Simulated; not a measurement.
# V_N in AlN (F-43m), charge +1

How does the lattice of AlN (F-43m) respond to V_N at charge +1, and which states lie at the filling edge? The model is a cell of 96 host atoms with 1 N taken out.

Main program and level: unnamed code; plane-wave PAW DFT, r2SCAN; relaxation and single points of a defect supercell at fixed charge in a uniform background.

### 1. The structure

The cell holds 95 atoms: 48 Al and 47 N. Its edges and angles: a = 9.269 Å, b = 12.359 Å, c = 12.359 Å, α = 60.0°, β = 60.0°, γ = 60.0°. It derives from AlN (space group F-43m). Nearest the centre at fractional (0.417, 0.562, 0.562): Al84 at 1.89 Å, Al54 at 1.89 Å, Al60 at 1.89 Å, Al53 at 1.89 Å, N61 at 3.09 Å, N30 at 3.09 Å, N55 at 3.09 Å, N24 at 3.09 Å. The cell carries charge +1.

Known beforehand: the electronic dielectric constant, 4.64, and the static one, 8.51, computed on the host (DFPT, PBEsol, on the r2SCAN cell), and a cell off the functional's own equilibrium shifts the ionic part.

The cell's shortest repeat is 9.3 Å.

### 2. Geometry, r2SCAN

Random displacements of about 0.05 Å break the site symmetry at the start, so that the relaxation can reach a distorted minimum if there is one. Forces are taken at one point at (¼, ¼, ¼). The cell holds 1 electron fewer than the neutral one, with a uniform background that keeps it neutral on the whole.

File qp1.relax/input.yaml:

```yaml
crystal:
  lattice:
    - [0.0, 6.55418986, 6.55418986]
    - [8.73891982, 0.0, 8.73891982]
    - [8.73891982, 8.73891982, 0.0]
  atoms:
    - { symbol: Al, position: [0.0, 0.0, 0.0] }
    - { symbol: "N", position: [0.08333333, 0.0625, 0.0625] }
    - { symbol: Al, position: [0.0, 0.0, 0.25] }
    - { symbol: "N", position: [0.08333333, 0.0625, 0.3125] }
    - { symbol: Al, position: [0.0, 0.0, 0.5] }
    - { symbol: "N", position: [0.08333333, 0.0625, 0.5625] }
    - { symbol: Al, position: [0.0, 0.0, 0.75] }
    - { symbol: "N", position: [0.08333333, 0.0625, 0.8125] }
    - { symbol: Al, position: [0.0, 0.25, 0.0] }
    - { symbol: "N", position: [0.08333333, 0.3125, 0.0625] }
    - { symbol: Al, position: [0.0, 0.25, 0.25] }
    - { symbol: "N", position: [0.08333333, 0.3125, 0.3125] }
    - { symbol: Al, position: [0.0, 0.25, 0.5] }
    - { symbol: "N", position: [0.08333333, 0.3125, 0.5625] }
    - { symbol: Al, position: [0.0, 0.25, 0.75] }
    - { symbol: "N", position: [0.08333333, 0.3125, 0.8125] }
    - { symbol: Al, position: [0.0, 0.5, 0.0] }
    - { symbol: "N", position: [0.08333333, 0.5625, 0.0625] }
    - { symbol: Al, position: [0.0, 0.5, 0.25] }
    - { symbol: "N", position: [0.08333333, 0.5625, 0.3125] }
    - { symbol: Al, position: [0.0, 0.5, 0.5] }
    - { symbol: "N", position: [0.08333333, 0.5625, 0.5625] }
    - { symbol: Al, position: [0.0, 0.5, 0.75] }
    - { symbol: "N", position: [0.08333333, 0.5625, 0.8125] }
    - { symbol: Al, position: [0.0, 0.75, 0.0] }
    - { symbol: "N", position: [0.08333333, 0.8125, 0.0625] }
    - { symbol: Al, position: [0.0, 0.75, 0.25] }
    - { symbol: "N", position: [0.08333333, 0.8125, 0.3125] }
    - { symbol: Al, position: [0.0, 0.75, 0.5] }
    - { symbol: "N", position: [0.08333333, 0.8125, 0.5625] }
    - { symbol: Al, position: [0.0, 0.75, 0.75] }
    - { symbol: "N", position: [0.08333333, 0.8125, 0.8125] }
    - { symbol: Al, position: [0.33333333, 0.0, 0.0] }
    - { symbol: "N", position: [0.41666667, 0.0625, 0.0625] }
    - { symbol: Al, position: [0.33333333, 0.0, 0.25] }
    - { symbol: "N", position: [0.41666667, 0.0625, 0.3125] }
    - { symbol: Al, position: [0.33333333, 0.0, 0.5] }
    - { symbol: "N", position: [0.41666667, 0.0625, 0.5625] }
    - { symbol: Al, position: [0.33333333, 0.0, 0.75] }
    - { symbol: "N", position: [0.41666667, 0.0625, 0.8125] }
    - { symbol: Al, position: [0.33333333, 0.25, 0.0] }
    - { symbol: "N", position: [0.41666667, 0.3125, 0.0625] }
    - { symbol: Al, position: [0.33333333, 0.25, 0.25] }
    - { symbol: "N", position: [0.41666667, 0.3125, 0.3125] }
    - { symbol: Al, position: [0.33333333, 0.25, 0.5] }
    - { symbol: "N", position: [0.41666667, 0.3125, 0.5625] }
    - { symbol: Al, position: [0.33333333, 0.25, 0.75] }
    - { symbol: "N", position: [0.41666667, 0.3125, 0.8125] }
    - { symbol: Al, position: [0.33333333, 0.5, 0.0] }
    - { symbol: "N", position: [0.41666667, 0.5625, 0.0625] }
    - { symbol: Al, position: [0.33333333, 0.5, 0.25] }
    - { symbol: "N", position: [0.41666667, 0.5625, 0.3125] }
    - { symbol: Al, position: [0.33333333, 0.5, 0.5] }
    - { symbol: Al, position: [0.33333333, 0.5, 0.75] }
    - { symbol: "N", position: [0.41666667, 0.5625, 0.8125] }
    - { symbol: Al, position: [0.33333333, 0.75, 0.0] }
    - { symbol: "N", position: [0.41666667, 0.8125, 0.0625] }
    - { symbol: Al, position: [0.33333333, 0.75, 0.25] }
    - { symbol: "N", position: [0.41666667, 0.8125, 0.3125] }
    - { symbol: Al, position: [0.33333333, 0.75, 0.5] }
    - { symbol: "N", position: [0.41666667, 0.8125, 0.5625] }
    - { symbol: Al, position: [0.33333333, 0.75, 0.75] }
    - { symbol: "N", position: [0.41666667, 0.8125, 0.8125] }
    - { symbol: Al, position: [0.66666667, 0.0, 0.0] }
    - { symbol: "N", position: [0.75, 0.0625, 0.0625] }
    - { symbol: Al, position: [0.66666667, 0.0, 0.25] }
    - { symbol: "N", position: [0.75, 0.0625, 0.3125] }
    - { symbol: Al, position: [0.66666667, 0.0, 0.5] }
    - { symbol: "N", position: [0.75, 0.0625, 0.5625] }
    - { symbol: Al, position: [0.66666667, 0.0, 0.75] }
    - { symbol: "N", position: [0.75, 0.0625, 0.8125] }
    - { symbol: Al, position: [0.66666667, 0.25, 0.0] }
    - { symbol: "N", position: [0.75, 0.3125, 0.0625] }
    - { symbol: Al, position: [0.66666667, 0.25, 0.25] }
    - { symbol: "N", position: [0.75, 0.3125, 0.3125] }
    - { symbol: Al, position: [0.66666667, 0.25, 0.5] }
    - { symbol: "N", position: [0.75, 0.3125, 0.5625] }
    - { symbol: Al, position: [0.66666667, 0.25, 0.75] }
    - { symbol: "N", position: [0.75, 0.3125, 0.8125] }
    - { symbol: Al, position: [0.66666667, 0.5, 0.0] }
    - { symbol: "N", position: [0.75, 0.5625, 0.0625] }
    - { symbol: Al, position: [0.66666667, 0.5, 0.25] }
    - { symbol: "N", position: [0.75, 0.5625, 0.3125] }
    - { symbol: Al, position: [0.66666667, 0.5, 0.5] }
    - { symbol: "N", position: [0.75, 0.5625, 0.5625] }
    - { symbol: Al, position: [0.66666667, 0.5, 0.75] }
    - { symbol: "N", position: [0.75, 0.5625, 0.8125] }
    - { symbol: Al, position: [0.66666667, 0.75, 0.0] }
    - { symbol: "N", position: [0.75, 0.8125, 0.0625] }
    - { symbol: Al, position: [0.66666667, 0.75, 0.25] }
    - { symbol: "N", position: [0.75, 0.8125, 0.3125] }
    - { symbol: Al, position: [0.66666667, 0.75, 0.5] }
    - { symbol: "N", position: [0.75, 0.8125, 0.5625] }
    - { symbol: Al, position: [0.66666667, 0.75, 0.75] }
    - { symbol: "N", position: [0.75, 0.8125, 0.8125] }
  host:
    repeats: [3, 4, 4]
    atoms:
      - { symbol: Al, position: [0.0, 0.0, 0.0] }
      - { symbol: "N", position: [0.25, 0.25, 0.25] }
total_charge: 1
basis:
  ecutwfc: 500
  xc_grid: 2
hamiltonian:
  xc: r2scan
  pseudopotentials: { kind: paw, paw: { folder: soft_1 } }
kpoints:
  mp_grid: { grid: [1, 1, 1], shift: [0.25, 0.25, 0.25] }
scf:
  occupations: { method: fixed }
  max_iter: 80
output:
  forces: true
  charged_corrections:
    epsilon: 4.64
    static_epsilon: 8.51
    defect_position: [0.416667, 0.5625, 0.5625]
relax:
  f_tol: 0.02
  max_steps: 80
  random_displacement: { amplitude: 0.05, seed: 8311 }
checkpoint:
  write: "../qp1.relax.run"
  compress: false
  write_wavefunctions: true
  write_every: 100000
```

On the command line:

```console
$ dft run input.yaml --threads 4 --pin off --max-ram 15073MiB --backend cpu --events-out ev --progress --plain --runs-dir out
```

Numbers of over 12 decimals in the logs are rounded to 6 here.

Output:

```text
[... repeated set-up lines and file paths are left out, and long positions are rounded to six places ...]
Engine: dft, aarch64-unknown-linux-gnu
Pseudopotentials: kind: paw
Pseudopotential: Al, paw, valence charge 3, recommended cutoff 500 eV (meta_gga), soft_1/Al.paw
Pseudopotential: N, paw, valence charge 5, recommended cutoff 500 eV (meta_gga), soft_1/N.paw
Functional definition: r2SCAN
  parameter k0 = 0.174
  parameter k1 = 0.065
  parameter a1 = 4.9479
  exchange = r2scan_x(k0 = k0, k1 = k1, a1 = a1)
  correlation = r2scan_c
Crystal: 95 atoms, lattice volume = 1001.070 Å³
Basis set: ecut = 500 eV, 25403 PW (Γ), exchange–correlation on 144×192×192 points (8 copies of the dense FFT grid, shifted against one another)
Bands: 284, of which v1, the nominal top of the filled ones, is band 189 counted from 1 (188 counted from 0)
Symmetry: 1 space group operations
k-points: 1
Non-local potential: Al, projectors of the file, l = 0: 2, l = 1: 2, l = 2: 1
Non-local potential: N, projectors of the file, l = 0: 2, l = 1: 2, l = 2: 1
PAW form: soft (Blöchl's): semilocal exchange-correlation on the pseudo side does not see the compensation charge
PAW frozen core: Al, regenerated for the run's functional (the file was generated under x = pbe(κ = 0.804, μ = 0.219515), c = pbe(β = 0.066725))
PAW frozen core: N, regenerated for the run's functional (the file was generated under x = pbe(κ = 0.804, μ = 0.219515), c = pbe(β = 0.066725))
PAW one-centre angular grid: Al, 302 points (default); XC on 160 Gauss nodes
PAW one-centre angular grid: N, 302 points (default); XC on 160 Gauss nodes
Initial density: superposition of atomic densities (chi_scale 0.1, normalization cell, long waves kept (reshape's long-wave potential 0.19 eV rms))
Initial wavefunctions: pseudopotential atomic-orbital guess
Functional: x = r2scan, c = r2scan; τ floored in thin density (d = 2e-4 eV/Å³)
SCF iter   1: F=—  HF=-44233.760612 eV  |F-HF|=—  |Δ(HF+E_count)|=         —  Δρ=1.36e-1  dr2=2.32e2  dr2_τ=2.61e1  ethr=3.10e-3  ⟨swp⟩=5.0  Hψ=891  notcnv=0  defer=90
preconditioner: auto → Resta (q_TF=auto, 2.320 Å⁻¹)  ε∞=3.2  [insulator: Δε(μ)=3.896 eV  Ē_g=15.300 eV  n_scr=206 (ndim 8)  ℏωp=22.8 eV  f_vac=0.000  ε∞_Penn≈3.2]
SCF iter   2: F=—  HF=-44176.840351 eV  |F-HF|=—  |Δ(HF+E_count)|=    5.69e1  Δρ=4.69e-2  dr2=1.44e1  dr2_τ=5.35e0  ethr=3.10e-3  ⟨swp⟩=4.0  Hψ=627  notcnv=0  defer=91
SCF iter   3: F=—  HF=-44181.249198 eV  |F-HF|=—  |Δ(HF+E_count)|=    4.41e0  Δρ=2.43e-2  dr2=3.78e0  dr2_τ=2.02e-1  ethr=3.10e-3  ⟨swp⟩=3.0  Hψ=399  notcnv=0  defer=92
SCF iter   4: F=—  HF=-44181.762805 eV  |F-HF|=—  |Δ(HF+E_count)|=   5.14e-1  Δρ=2.45e-3  dr2=5.08e-2  dr2_τ=6.14e-3  ethr=1.00e-3  ⟨swp⟩=3.0  Hψ=384  notcnv=0  defer=93
SCF iter   5: F=—  HF=-44181.762537 eV  |F-HF|=—  |Δ(HF+E_count)|=   2.68e-4  Δρ=1.05e-3  dr2=1.06e-2  dr2_τ=1.73e-3  ethr=1.34e-5  ⟨swp⟩=3.0  Hψ=385  notcnv=0  defer=93
SCF iter   6: F=—  HF=-44181.761376 eV  |F-HF|=—  |Δ(HF+E_count)|=   1.16e-3  Δρ=2.46e-4  dr2=7.40e-4  dr2_τ=3.58e-5  ethr=2.82e-6  ⟨swp⟩=2.0  Hψ=373  notcnv=0  defer=93
SCF iter   7: F=—  HF=-44181.760969 eV  |F-HF|=—  |Δ(HF+E_count)|=   4.06e-4  Δρ=6.30e-5  dr2=3.70e-5  dr2_τ=3.98e-6  ethr=1.96e-7  ⟨swp⟩=2.0  Hψ=428  notcnv=0  defer=93
SCF iter   8: F=-44181.760966 eV  HF=-44181.760970 eV  |F-HF|=4.16e-6  |Δ(HF+E_count)|=   9.50e-7  Δρ=2.79e-5  dr2=7.90e-6  dr2_τ=9.87e-7  ethr=2.65e-9  ⟨swp⟩=3.0  Hψ=666  notcnv=0
SCF 1 converged in 8 iterations: F = -44181.760966 eV  dr2 = 7.90e-6
  greatest PAW one-centre occupation: 0.800 electrons in one spin orbital (limit 2), on the N atom at site 84 (counted from 0), in its partial waves of l = 0
relax step   1: F+E_penalty+E_count = -44181.76096623 eV  Δ(F+E_penalty+E_count) = +0.000e0 eV  max|allowed force component| = 1.944e0 eV/Å  Δτ_max = 0.0000 Å  (8 SCF iters, dr2 threshold 1.00e-5 eV, accepted)
[... the SCF cycles and remarks between the steps are left out from here to the last step ...]
relax step   2: F+E_penalty+E_count = -44183.54441247 eV  Δ(F+E_penalty+E_count) = -1.783e0 eV  max|allowed force component| = 1.047e0 eV/Å  Δτ_max = 0.1083 Å  (6 SCF iters, dr2 threshold 1.00e-4 eV, accepted)
relax step   3: F+E_penalty+E_count = -44184.28505608 eV  Δ(F+E_penalty+E_count) = -7.406e-1 eV  max|allowed force component| = 6.400e-2 eV/Å  Δτ_max = 0.0474 Å  (6 SCF iters, dr2 threshold 6.86e-5 eV, accepted)
SCF iter   1: F=—  HF=-44184.288127 eV  |F-HF|=—  |Δ(HF+E_count)|=         —  Δρ=3.69e-4  dr2=2.09e-3  dr2_τ=5.24e-3  ethr=1.07e-5  ⟨swp⟩=5.0  Hψ=538  notcnv=0  defer=93
SCF iter   2: F=—  HF=-44184.287734 eV  |F-HF|=—  |Δ(HF+E_count)|=   3.93e-4  Δρ=1.99e-4  dr2=4.84e-4  dr2_τ=9.20e-6  ethr=5.52e-7  ⟨swp⟩=2.0  Hψ=431  notcnv=0  defer=93
SCF iter   3: F=—  HF=-44184.287646 eV  |F-HF|=—  |Δ(HF+E_count)|=   8.79e-5  Δρ=5.26e-5  dr2=2.25e-5  dr2_τ=4.23e-6  ethr=1.28e-7  ⟨swp⟩=2.0  Hψ=335  notcnv=0  defer=91
SCF iter   4: F=—  HF=-44184.287130 eV  |F-HF|=—  |Δ(HF+E_count)|=   5.16e-4  Δρ=1.80e-5  dr2=2.72e-6  dr2_τ=3.68e-7  ethr=5.95e-9  ⟨swp⟩=2.0  Hψ=382  notcnv=0  defer=91
SCF iter   5: F=—  HF=-44184.287131 eV  |F-HF|=—  |Δ(HF+E_count)|=   7.74e-7  Δρ=4.39e-6  dr2=1.82e-7  dr2_τ=2.00e-8  ethr=7.20e-10  ⟨swp⟩=2.0  Hψ=369  notcnv=0  defer=91
SCF iter   6: F=-44184.287131 eV  HF=-44184.287131 eV  |F-HF|=1.46e-10  |Δ(HF+E_count)|=   9.16e-8  Δρ=1.33e-6  dr2=1.61e-8  dr2_τ=2.14e-9  ethr=2.65e-11  ⟨swp⟩=4.0  Hψ=667  notcnv=0
SCF 4 converged in 6 iterations: F = -44184.287131 eV  dr2 = 1.61e-8
relax step   4: F+E_penalty+E_count = -44184.28713123 eV  Δ(F+E_penalty+E_count) = -2.075e-3 eV  max|allowed force component| = 1.876e-2 eV/Å  Δτ_max = 0.0109 Å  (6 SCF iters, accepted)
NSCF: frozen V_eff on 1 k-points
the band table was solved once a step of the walk had ended and its energy, with any forces and stress, was formed, with the checks that follow a solve (1584 applications of the Hamiltonian). They found nothing against the state; [...]
iter 1 solved again at ethr=4.30e-12 eV; its pass at ethr=3.10e-3 eV (dr2=1.63e-8 eV) is discarded
SCF iter   1: F=—  HF=-44184.287131 eV  |F-HF|=—  |Δ(HF+E_count)|=         —  Δρ=1.33e-6  dr2=1.60e-8  dr2_τ=2.14e-9  ethr=4.30e-12  ⟨swp⟩=1.0  Hψ=790  notcnv=0
SCF iter   2: F=-44184.287131 eV  HF=-44184.287131 eV  |F-HF|=3.14e-9  |Δ(HF+E_count)|=   2.50e-9  Δρ=6.00e-7  dr2=3.28e-9  dr2_τ=3.02e-10  ethr=4.25e-12  ⟨swp⟩=3.0  Hψ=478  notcnv=0
SCF 5 converged in 2 iterations: F = -44184.287131 eV  dr2 = 3.28e-9
NSCF: frozen V_eff on 1 k-points
the band table was solved once a step of the walk had ended and its energy, with any forces and stress, was formed, with the checks that follow a solve (1007 applications of the Hamiltonian). They found nothing against the state; [...]
SCF converged after 2 iterations
Free energy (F): -44184.287131 eV
Harris-Foulkes:  -44184.287131 eV  (|F-HF|=3.14e-9)
Internal energy: -44184.287131 eV  (E = F + TS)
E sigma→0 (E₀):  -44184.287131 eV
Fermi energy:    7.089904 eV
--- Per-component energies (eV) ---
  E_band       = 515.923087
  E_kinetic    = 7415.193681
  E_local      = -10147.526505  (includes V_loc(G=0)·N_el)
  E_nonlocal   = 2057.484702
  E_hartree    = 3802.460109
  E_xc         = -4547.214824
  E_vxc        = -5552.162441  (∫ρ·V_xc dr)
  E_paw        = -28907.420885  (= ΣΔE_a)
  E_vpaw       = -1157.745886  (= ΣTr[D̂ρ^β])
  E_aug_tail   = -0.000411  (compensation charges beyond the density's cutoff)
  E_vtau       = 295.759828  (kinetic-family band-sum trace: ∫τ·v_τ [+ j·A + Jᵃ·Aᵃ] dr)
  E_ewald      = -13852.988264
  E_core_change = -4.274734  (= ΣΔE_core)
  E_smearing   = -0.000000  (= −TS)
  E_closure    = 0.000000  (closes the sum)
  E_deformation_potential = 17.088456  (in the stress; not in F)
  Σ components = -44184.287131   (vs F -44184.287131, Δ=0.00e0)
--- Forces (eV/Å), atoms counted from 1 ---
  atom   1  Al     0.00042924     0.00097558    -0.00241427
  atom   2  N      0.00390733    -0.00133441     0.00269357
  [... 21 atoms left out ...]
  atom  24  N      0.00014617    -0.00891673    -0.00065599
  [... 5 atoms left out ...]
  atom  30  N      0.00699474    -0.00029719     0.00141531
  [... 17 atoms left out ...]
  atom  48  N     -0.01303925     0.00331557     0.00374615
  [... 4 atoms left out ...]
  atom  53  Al     0.00870439     0.00145538     0.00184571
  atom  54  Al    -0.00632784    -0.00064594    -0.00043356
  atom  55  N     -0.00265106    -0.01035016     0.01017764
  [... 4 atoms left out ...]
  atom  60  Al    -0.00337009     0.00463520     0.00694317
  atom  61  N     -0.00302514     0.00351389    -0.00135898
  [... 22 atoms left out ...]
  atom  84  Al     0.00291715    -0.00357711    -0.00260170
  atom  85  N      0.01425346    -0.00182491     0.00195160
  [... 10 atoms left out ...]
  max |Σ_I F_I| component: 2.76e-2 eV/Å
--- Charged-cell corrections in eV (Makov–Payne, q = +1.000 e, ε = 8.510) ---
  F (periodic)     = -44184.287131  (uncorrected; the corrections below are reported, never added to it)
  E_corr1          = +0.240953  (monopole, q²α_M/2εL)
  F Makov-Payne    = -44184.046178  (F + E_corr1; no measured alignment; for a localised charge, not one spread in a band: unchecked)
  no potential alignment in this run, which stands beside a crystal: run the host's input off dft write-host-input, and read the two finished runs by dft place-levels (neither reads a slab, a wire or a sheet, whose cell leaves a vacuum)
--- Band table (eV) ---
  k-point 0: bands = ["-9.0148", "-8.4578", "-8.3051", "-8.2708", [... 276 left out ...] "18.3305", "18.3384", "18.4265", "18.5358"]
--- Relaxed structure (4 steps of the walk, 4 accepted, 0 SCFs on fresh bases) ---
  F+E_penalty+E_count = -44184.28713123 eV   max|allowed force component| = 1.876e-2 eV/Å
  atoms:
    - { symbol: Al, position: [-0.000704, -6.267975819452515e-5, -0.000242] }
    - { symbol: N, position: [0.082673, 0.062403, 0.062243] }
    [... 21 atoms left out ...]
    - { symbol: N, position: [0.083431, 0.562789, 0.811190] }
    [... 5 atoms left out ...]
    - { symbol: N, position: [0.083361, 0.811279, 0.562625] }
    [... 17 atoms left out ...]
    - { symbol: N, position: [0.416142, 0.312913, 0.811357] }
    [... 4 atoms left out ...]
    - { symbol: Al, position: [0.330217, 0.497718, 0.497603] }
    - { symbol: Al, position: [0.329792, 0.497688, 0.756249] }
    - { symbol: N, position: [0.415787, 0.562750, 0.811436] }
    [... 4 atoms left out ...]
    - { symbol: Al, position: [0.329713, 0.756301, 0.497547] }
    - { symbol: N, position: [0.415693, 0.811503, 0.562640] }
    [... 22 atoms left out ...]
    - { symbol: Al, position: [0.674093, 0.497825, 0.497734] }
    - { symbol: N, position: [0.748008, 0.562677, 0.562580] }
    [... 10 atoms left out ...]
```

Elapsed: 96 s, on 4 threads of Arm Neoverse V2, shared host; peak memory 2.6 GiB.

Step by step:

```csv
step,energy less that of the first step (eV),largest force component (eV/Å)
1,0.0000,1.9443
2,-1.7834,1.0473
3,-2.5241,0.0640
4,-2.5262,0.0188
```

The atoms that moved most (Å, from the sites as typed, ahead of the random displacement, the mean shift of all atoms taken out):

```csv
atom,dx,dy,dz,length
Al54,0.037,0.038,-0.038,0.065
Al60,0.036,-0.038,0.037,0.065
Al53,-0.038,-0.035,-0.035,0.062
Al84,-0.036,0.036,0.035,0.062
N77,0.007,-0.008,-0.005,0.012
N30,-0.007,0.008,-0.005,0.012
N83,0.008,-0.004,-0.008,0.012
N24,-0.006,-0.004,0.009,0.011
```

The largest force component ends at 0.0188 eV/Å, within the tolerance of 0.02 eV/Å. The energy fell by 2.53 eV, counted from the randomly displaced start.

Neighbours of the ideal centre at the end:

```csv
atom,distance (Å)
Al84,1.948
Al54,1.955
Al60,1.956
Al53,1.963
N85,3.073
N61,3.074
N55,3.074
N77,3.076
N83,3.077
N48,3.080
N24,3.081
N59,3.082
N30,3.082
N46,3.086
N52,3.087
N22,3.090
```

[end of part 1 of 2]

[Logs are printed without paths, hosts, clocks, repeated set-up lines and the standing remarks that a program may print on its own settings, such as how far it seeks lower states.]

[Hosts, paths, dates, database ids (printed as entryN), source tags and the programs' standing remarks are cut or masked in the printed files.]

[A defect's name tells the site on which it was built; relaxed atoms can leave that site.]

[For some hosts the program warned that the k-mesh of the response run may be too coarse for force constants and the static dielectric constant; such warnings are not shown here.]
